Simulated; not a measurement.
# ScGePd (P-62m): electron–phonon coupling and resistivity

Wanted: the electron–phonon coupling λ, α²F(ω) and the phonon-limited resistivity of ScGePd (P-62m), on meshes from cheap to dear.

Main program and level: unnamed code; DFT PBEsol, scalar-relativistic, plane waves, PAW; PAW set soft_1.

**What experiment says.**

For ScPdGe (arc-melted polycrystal), “Superconductivity in Ternary Germanide ScPdGe and Silicide ScPdSi” (2023, arxiv:2312.06045) gives, by heat capacity: Sommerfeld coefficient γ (normal state, per formula unit, 1-5 K fit) 6.4 ± 0.03 mJ/(mol K²).

Report form: the programs' logs are mostly left out.

## Step 1: Starting point

It takes space group P-62m (No. 189, hexagonal). Conventional cell: a = 6.729 Å, b = 6.729 Å, c = 3.938 Å, α = 90.00°, β = 90.00°, γ = 120.00°. Sc has 5 Ge at 2.81 to 2.85 Å and 2 Pd at 2.96 Å nearest. Nearest to Ge lie 3 Pd at 2.58 Å and 6 Sc at 2.81 Å. Nearest to Ge lie 6 Pd at 2.58 Å and 3 Sc at 2.85 Å. Pd has 4 Ge at 2.58 Å and 2 Pd at 2.90 Å and 2 Sc at 2.96 Å nearest. Farther neighbours are not listed.

## Step 2: Relaxation

The structure is brought to rest under this functional.

Input file input.yaml:

```yaml
crystal:
  lattice:
    - [6.7288776322, 0.0, 0.0]
    - [-3.3644388161, 5.8273789684, 0.0]
    - [0.0, 0.0, 3.9378605]
  atoms:
    - { symbol: Sc, position: [0.0, 0.57661535, 0.0] }
    - { symbol: Sc, position: [0.42338465, 0.42338465, 0.0] }
    - { symbol: Sc, position: [0.57661535, 0.0, 0.0] }
    - { symbol: Ge, position: [0.33333333, 0.66666667, 0.5] }
    - { symbol: Ge, position: [0.66666667, 0.33333333, 0.5] }
    - { symbol: Ge, position: [0.0, 0.0, 0.0] }
    - { symbol: Pd, position: [0.0, 0.24876972, 0.5] }
    - { symbol: Pd, position: [0.75123028, 0.75123028, 0.5] }
    - { symbol: Pd, position: [0.24876972, 0.0, 0.5] }
kpoints:
  mp_grid: { grid: [6, 6, 6] }
hamiltonian:
  xc: pbesol
  pseudopotentials: { kind: paw, paw: { folder: soft_1 }, xc_functional: pbe }
scf:
  occupations: { method: gaussian, width: 0.1 }
output:
  forces: true
  stress: true
  eigenvalues: true
relax:
  adjacent_minimum: "off"
  f_tol: 0.005
  max_steps: 80
  cell: { stress_tol: 0.05 }
```

On the command line:

```console
$ dft run input.yaml --threads 8 --pin off --max-ram 20480MiB --backend cpu --events-out ev --progress --plain --runs-dir out
```

Elapsed: 34 s, on 8 threads of Arm Neoverse V2, shared host; peak memory 0.97 GiB; 4.3 min of CPU time.

The steps of the relaxation:

```
step  energy less that of the first step (eV)  largest force component (eV/Å)  pressure (GPa)  volume (Å³)
   1                                   0.0000                          0.0509           -3.53       154.41
   2                                  -0.0216                          0.1062            3.22       146.88
   3                                  -0.0553                          0.0196           -0.17       150.39
   4                                  -0.0555                          0.0098           -0.01       150.21
   5                                  -0.0555                          0.0002            0.00       150.21
  6*                                  -0.0547                          0.0002            0.00       150.21
```

Relaxation steps marked * repeat the geometry before them on a plane-wave basis chosen anew for their cell, so energy and pressure can jump there.

The run keeps the 12 symmetry operations that it works with, so distortions that break them were not tested.

```
conventional cell, symmetrised  before  after  change
                         a (Å)   6.729  6.637  -1.4 %
                         b (Å)   6.729  6.637  -1.4 %
                         c (Å)   3.938  3.938  -0.0 %
              volume (Å³/atom)   17.16  16.69  -2.7 %
```

This step gave:

* pressure: 0.003511 GPa
* volume per atom: 16.69 Å³/atom
* metallic on mesh: yes
* gap on the k-mesh: 0 eV

The largest force is now 2.1e-4 eV/Å and the largest stress component 0.0058 GPa.

## Step 3: Relaxing tightly for phonons

Phonons are second derivatives about the minimum, so the remaining forces must be small: the thresholds are tightened.

Input file input.yaml:

```yaml
crystal:
  lattice:
    - [6.6367528507, 0.0, 0.0]
    - [-3.3183764253, 5.7475965673, 0.0]
    - [0.0, 0.0, 3.937733165]
  atoms:
    - { symbol: Sc, position: [0.0, 0.5756512258, 0.0] }
    - { symbol: Sc, position: [0.4243487742, 0.4243487742, 0.0] }
    - { symbol: Sc, position: [0.5756512258, 0.0, 0.0] }
    - { symbol: Ge, position: [0.3333333333, 0.6666666667, 0.5] }
    - { symbol: Ge, position: [0.6666666667, 0.3333333333, 0.5] }
    - { symbol: Ge, position: [0.0, 0.0, 0.0] }
    - { symbol: Pd, position: [0.0, 0.2477781505, 0.5] }
    - { symbol: Pd, position: [0.7522218495, 0.7522218495, 0.5] }
    - { symbol: Pd, position: [0.2477781505, 0.0, 0.5] }
kpoints:
  mp_grid: { grid: [5, 5, 8] }
hamiltonian:
  xc: pbesol
  pseudopotentials: { kind: paw, paw: { folder: soft_1 }, xc_functional: pbe }
scf:
  occupations: { method: methfessel_paxton, width: 0.2 }
output:
  forces: true
  stress: true
  eigenvalues: true
relax:
  adjacent_minimum: "off"
  f_tol: 0.001
  max_steps: 60
  cell: { stress_tol: 0.01 }
```

Run time: 26 s. Hardware: 8 threads; peak memory 0.91 GiB.

The steps of the relaxation:

```
step  energy less that of the first step (eV)  largest force component (eV/Å)  pressure (GPa)  volume (Å³)
   1                                   0.0000                          0.0132            0.10       150.21
   2                                  -0.0021                          0.0293           -0.01       150.33
   3                                  -0.0023                          0.0085            0.01       150.31
   4                                  -0.0023                          0.0007            0.00       150.33
   5                                  -0.0023                          0.0007            0.00       150.33
```

The log counts 1 steps on a newly chosen plane-wave basis, not all of them marked here; energy and pressure can jump at such steps.

```
conventional cell, symmetrised  before  after  change
                         a (Å)   6.637  6.660  +0.3 %
                         b (Å)   6.637  6.660  +0.3 %
                         c (Å)   3.938  3.914  -0.6 %
              volume (Å³/atom)   16.69  16.70  +0.1 %
```

This step gave:

| Quantity | Value |
| --- | --- |
| pressure | -0.004146 GPa |
| volume per atom | 16.70 Å³/atom |

The largest force is now 6.8e-4 eV/Å and the largest stress component 0.0048 GPa, small enough for phonons.

## Step 4: Phonons by linear response: q 1×1×2, k 3×3×4

Before any scattering is computed, the phonons show whether the structure is a minimum.

Input file input.yaml:

```yaml
crystal:
  lattice:
    - [6.6596668861, 0.0, 0.0]
    - [-3.329833443, 5.7674407041, 0.0]
    - [0.0, 0.0, 3.9138549782]
  atoms:
    - { symbol: Sc, position: [0.0, 0.5760661229, 0.0] }
    - { symbol: Sc, position: [0.4239338771, 0.4239338771, 0.0] }
    - { symbol: Sc, position: [0.5760661229, 0.0, 0.0] }
    - { symbol: Ge, position: [0.3333333333, 0.6666666667, 0.5] }
    - { symbol: Ge, position: [0.6666666667, 0.3333333333, 0.5] }
    - { symbol: Ge, position: [0.0, 0.0, 0.0] }
    - { symbol: Pd, position: [0.0, 0.248273801, 0.5] }
    - { symbol: Pd, position: [0.751726199, 0.751726199, 0.5] }
    - { symbol: Pd, position: [0.248273801, 0.0, 0.5] }
kpoints:
  mp_grid: { grid: [3, 3, 4] }
hamiltonian:
  xc: pbesol
  pseudopotentials: { kind: paw, paw: { folder: soft_1 }, xc_functional: pbe }
scf:
  occupations: { method: methfessel_paxton, width: 0.2 }
output:
  eigenvalues: true
phonons:
  method: dfpt
  qmesh: [1, 1, 2]
  temperatures: { t_max: 1000, t_step: 50 }
  qpath:
    path:
      - [[0.0, 0.0, 0.0], [0.5, 0.0, 0.0], [0.33333333, 0.33333333, 0.0], [0.0, 0.0, 0.0], [0.0, 0.0, 0.5], [0.5, 0.0, 0.5], [0.33333333, 0.33333333, 0.5], [0.0, 0.0, 0.5]]
      - [[0.5, 0.0, 0.5], [0.5, 0.0, 0.0]]
      - [[0.33333333, 0.33333333, 0.5], [0.33333333, 0.33333333, 0.0]]
    npoints: 10
```

The job ended after 91 s (8 threads; peak memory 3.5 GiB).

Numbers from this step:

```yaml
zero_point_energy: 0.2700 eV/cell
share_of_imaginary_modes_in_the_plain_interpolation_between_solved_wavevectors: 0
highest_frequency_solved_or_plainly_interpolated: 269.3 cm⁻¹
debye_temperature_second_moment: 322 K
```

Solved on the 1×1×2 mesh alone; all other wavevectors are interpolated, and an axis with one point has no dispersion of its own. The phonon branches at the labelled points (cm⁻¹):

```
    point  branch 1  branch 2  branch 3  branch 4  branch 24  branch 25  branch 26  branch 27
        Γ         0         0         0        78        234        243        259        259
  halfway        34        36        64        76        231        247        258        258
        M        49        61        72        76        225        253        255        258
  halfway        49        59        73        78        230        253        254        257
        K        50        57        77        77        234        254        254        254
  halfway        38        40        72        76        230        248        258        258
        Γ         0         0         0        78        234        243        259        259
  halfway        55        55        78        78        241        250        253        253
        A        69        69        76        76        251        258        264        264
  halfway        61        65        70        72        244        254        260        267
        L        44        68        68        68        243        247        252        269
  halfway        47        64        70        73        244        245        251        269
        H        54        54        72        84        240        248        248        269
  halfway        59        64        70        72        242        253        258        268
        A        69        69        76        76        251        258        264        264
jump to L        44        68        68        68        243        247        252        269
  halfway        56        63        64        76        242        248        253        259
        M        49        61        72        76        225        253        255        258
jump to H        54        54        72        84        240        248        248        269
  halfway        61        61        66        74        240        253        255        255
        K        50        57        77        77        234        254        254        254
```

Among the solved wavevectors the lowest mode, translations apart, is 69.4 cm⁻¹, so these are real on this k mesh.

## Step 5: Electron–phonon run: q 1×1×2, k 3×3×4, scattering 8×8×8

A first run on coarse meshes.

Changes to input.yaml since step 4:

```diff
@@ -34 +34,6 @@
     npoints: 10
+  electrical_resistivity:
+    mesh: [8, 8, 8]
+    temperatures: [20.0, 50.0, 80.0, 100.0, 150.0, 200.0, 273.0, 300.0, 400.0, 500.0, 600.0, 800.0]
+  superconductivity: { mesh: [8, 8, 8], eliashberg_equations: false }
+  electron_occupations: "off"
```

The job ended after 3 min (8 threads; peak memory 3.5 GiB).

Numbers from this step:

| Property | Result |
| --- | --- |
| resistivity at 300 K | 59.03 μΩ cm, mean of the axes |
| coupling constant λ | 0.5401 |
| density of states at the Fermi level | 2.702 states/eV a spin and cell |
| log mean phonon energy ħω_log | 12.58 meV |
| transport coupling constant λ_tr | 0.5216, 0.5216, 0.6048 (xx, yy, zz) |
| Drude plasma energy | 2.911, 2.911, 4.658 eV (xx, yy, zz) |
| resistivity times mean free path | 19.75, 19.75, 10.63 × 10⁻¹⁶ Ω m² (xx, yy, zz) |
| second-moment phonon energy ħω₂ | 16 meV |

Resistivity, by row:

```
T (K)  ρ_xx (μΩ cm)    ρ_yy    ρ_zz  ρ by Ziman's lowest order, mean  ρ by relaxation times, mean  within 2 % of the coarser mesh
   20        0.2825  0.2825  0.1667                           0.4207                       0.2451                              no
   50         5.158   5.158   2.713                            5.036                        4.245                              no
   80         13.09   13.09   6.287                            11.62                        10.59                              no
  100         18.81   18.81   8.786                            16.24                        15.15                              no
  150         33.01   33.01   14.94                             27.7                        26.46                              no
  200         46.64   46.64   20.82                            38.78                        37.32                              no
  273         65.71   65.71   29.01                            54.43                        52.49                              no
  300         72.58   72.58   31.95                             60.1                        57.96                              no
  400          97.4    97.4   42.63                            80.77                        77.72                              no
  500         121.6   121.6   53.17                            101.1                        97.03                              no
  600         145.4   145.4    63.7                            121.4                        116.1                              no
  800         192.8   192.8   85.06                            162.2                        154.3                              no
```

By its own test the run is not converged in the mesh. λ = 0.540 and 59.0 μΩ cm at 300 K. The run's own test puts 35 % between its two finest meshes on the component of the resistivity at 300 K that moves most, so it is not converged. By the run's own test λ moves by 27 % between its two finest scattering meshes.

## Step 6: Coupling and resistivity: q 1×1×2, k 4×4×6, scattering 8×8×8

The next rung changes the k mesh of the density and its response.

Changes to input.yaml since step 5:

```diff
@@ -16,3 +16,3 @@
 kpoints:
-  mp_grid: { grid: [3, 3, 4] }
+  mp_grid: { grid: [4, 4, 6] }
 hamiltonian:
@@ -37,3 +37,2 @@
     temperatures: [20.0, 50.0, 80.0, 100.0, 150.0, 200.0, 273.0, 300.0, 400.0, 500.0, 600.0, 800.0]
-  superconductivity: { mesh: [8, 8, 8], eliashberg_equations: false }
-  electron_occupations: "off"
+  superconductivity: { mesh: [8, 8, 8] }
```

The job ended after 4.5 min (8 threads; peak memory 2 GiB; 31 min of CPU time).

Numbers from this step:

```yaml
zero_point_energy: 0.2807 eV/cell
highest_frequency_solved_or_plainly_interpolated: 273 cm⁻¹
debye_temperature_second_moment: 333 K
resistivity_at_300_k: 53.11 μΩ cm, mean of the axes
coupling_constant_lambda: 0.9211
density_of_states_at_the_fermi_level: 4.676 states/eV a spin and cell
log_mean_phonon_energy_omega_log: 15.38 meV
transport_coupling_constant_lambda_tr: 0.8756, 0.8756, 0.747 (xx, yy, zz)
drude_plasma_energy: 2.899, 2.899, 4.641 eV (xx, yy, zz)
resistivity_times_mean_free_path: 19.91, 19.91, 10.55 × 10⁻¹⁶ Ω m² (xx, yy, zz)
second_moment_phonon_energy_omega: 18.07 meV
```

Phonon-limited, linearised Boltzmann equation on a 8x8x8 mesh. Table of resistivity by temperature; values in μΩ cm:

```
temperature (K)  along x  along z
             20    0.175   0.0833
             50     4.20     1.95
             80     11.5     4.99
            100     16.9     7.14
            150     30.1     12.4
            200     42.7     17.4
            273     60.1     24.2
            300     66.3     26.7
            400     88.8     35.5
            500      111     44.3
            600      132     53.0
            800      175     70.6
```

By its own test the run is not converged in the mesh. λ = 0.921 and 53.1 μΩ cm at 300 K, against 0.540 and 59.0 in the run with q 1×1×2, k 3×3×4, scattering 8×8×8 (+70.5 % and -10.0 %). N(E_F) moves by +73.1 % and the coupling-weighted phonon energy by +13.0 %; λ goes as N/ω², which would give +35.6 % if the matrix elements stayed. The run's own test puts 29 % between its two finest meshes on the component of the resistivity at 300 K that moves most, more than that change; on the next coarser mesh the mean ρ changes by -3.1 % between the two runs, against -10.0 % on the finest. By the run's own test λ moves by 60 % between its two finest scattering meshes.

## Step 7: Coupling and resistivity: scattering mesh 12×12×16

The next rung changes the scattering mesh, which samples the Fermi surface.

Changes to input.yaml since step 6:

```diff
@@ -35,4 +35,4 @@
   electrical_resistivity:
-    mesh: [8, 8, 8]
+    mesh: [12, 12, 16]
     temperatures: [20.0, 50.0, 80.0, 100.0, 150.0, 200.0, 273.0, 300.0, 400.0, 500.0, 600.0, 800.0]
-  superconductivity: { mesh: [8, 8, 8] }
+  superconductivity: { mesh: [12, 12, 16] }
```

Wall time 6.2 min (8 threads); peak memory 3.4 GiB; 44 min of CPU time.

This step gave:

| Item | Value |
| --- | --- |
| resistivity at 300 K | 52 μΩ cm, mean of the axes |
| coupling constant λ | 0.5585 |
| density of states at the Fermi level | 3.021 states/eV a spin and cell |
| log mean phonon energy ħω_log | 14.26 meV |
| transport coupling constant λ_tr | 0.548, 0.548, 0.5384 (xx, yy, zz) |
| Drude plasma energy | 3.062, 3.062, 4.423 eV (xx, yy, zz) |
| resistivity times mean free path | 17.68, 17.68, 11.21 × 10⁻¹⁶ Ω m² (xx, yy, zz) |
| second-moment phonon energy ħω₂ | 17.47 meV |

Solved on the 1×1×2 mesh alone; all other wavevectors are interpolated, and an axis with one point has no dispersion of its own. The phonon branches at the labelled points (cm⁻¹):

```
    point  branch 1  branch 2  branch 3  branch 4  branch 24  branch 25  branch 26  branch 27
        Γ         0         0         0        89        249        252        266        266
  halfway        37        37        65        82        248        253        264        264
        M        58        64        72        75        241        257        260        263
  halfway        59        62        73        78        240        257        259        262
        K        60        61        76        76        236        258        259        259
  halfway        41        42        73        81        247        253        263        264
        Γ         0         0         0        89        249        252        266        266
  halfway        58        58        87        87        249        256        257        257
        A        78        78        85        85        255        263        268        268
  halfway        73        75        80        82        249        259        265        271
        L        61        77        78        79        250        252        259        272
  halfway        63        75        80        83        250        251        258        273
        H        68        68        82        94        245        254        254        273
  halfway        71        75        80        82        248        258        263        271
        A        78        78        85        85        255        263        268        268
jump to L        61        77        78        79        250        252        259        272
  halfway        62        70        72        86        246        253        261        264
        M        58        64        72        75        241        257        260        263
jump to H        68        68        82        94        245        254        254        273
  halfway        67        67        74        86        244        256        262        262
        K        60        61        76        76        236        258        259        259
```

By its own test the run is not converged in the mesh. λ = 0.558 and 52 μΩ cm at 300 K, against 0.921 and 53.1 in the run with q 1×1×2, k 4×4×6, scattering 8×8×8 (-39.4 % and -2.1 %). The run's own test puts 9 % between its two finest meshes on the component of the resistivity at 300 K that moves most, more than that change. By the run's own test λ moves by 9 % between its two finest scattering meshes.

(Continued in part 2 of 2.)

[Logs are printed without paths, hosts, clocks, repeated set-up lines and the standing remarks that a program may print on its own settings, such as how far it seeks lower states.]

[Hosts, paths, dates, database ids (printed as entryN), source tags and the programs' standing remarks are cut or masked in the printed files.]
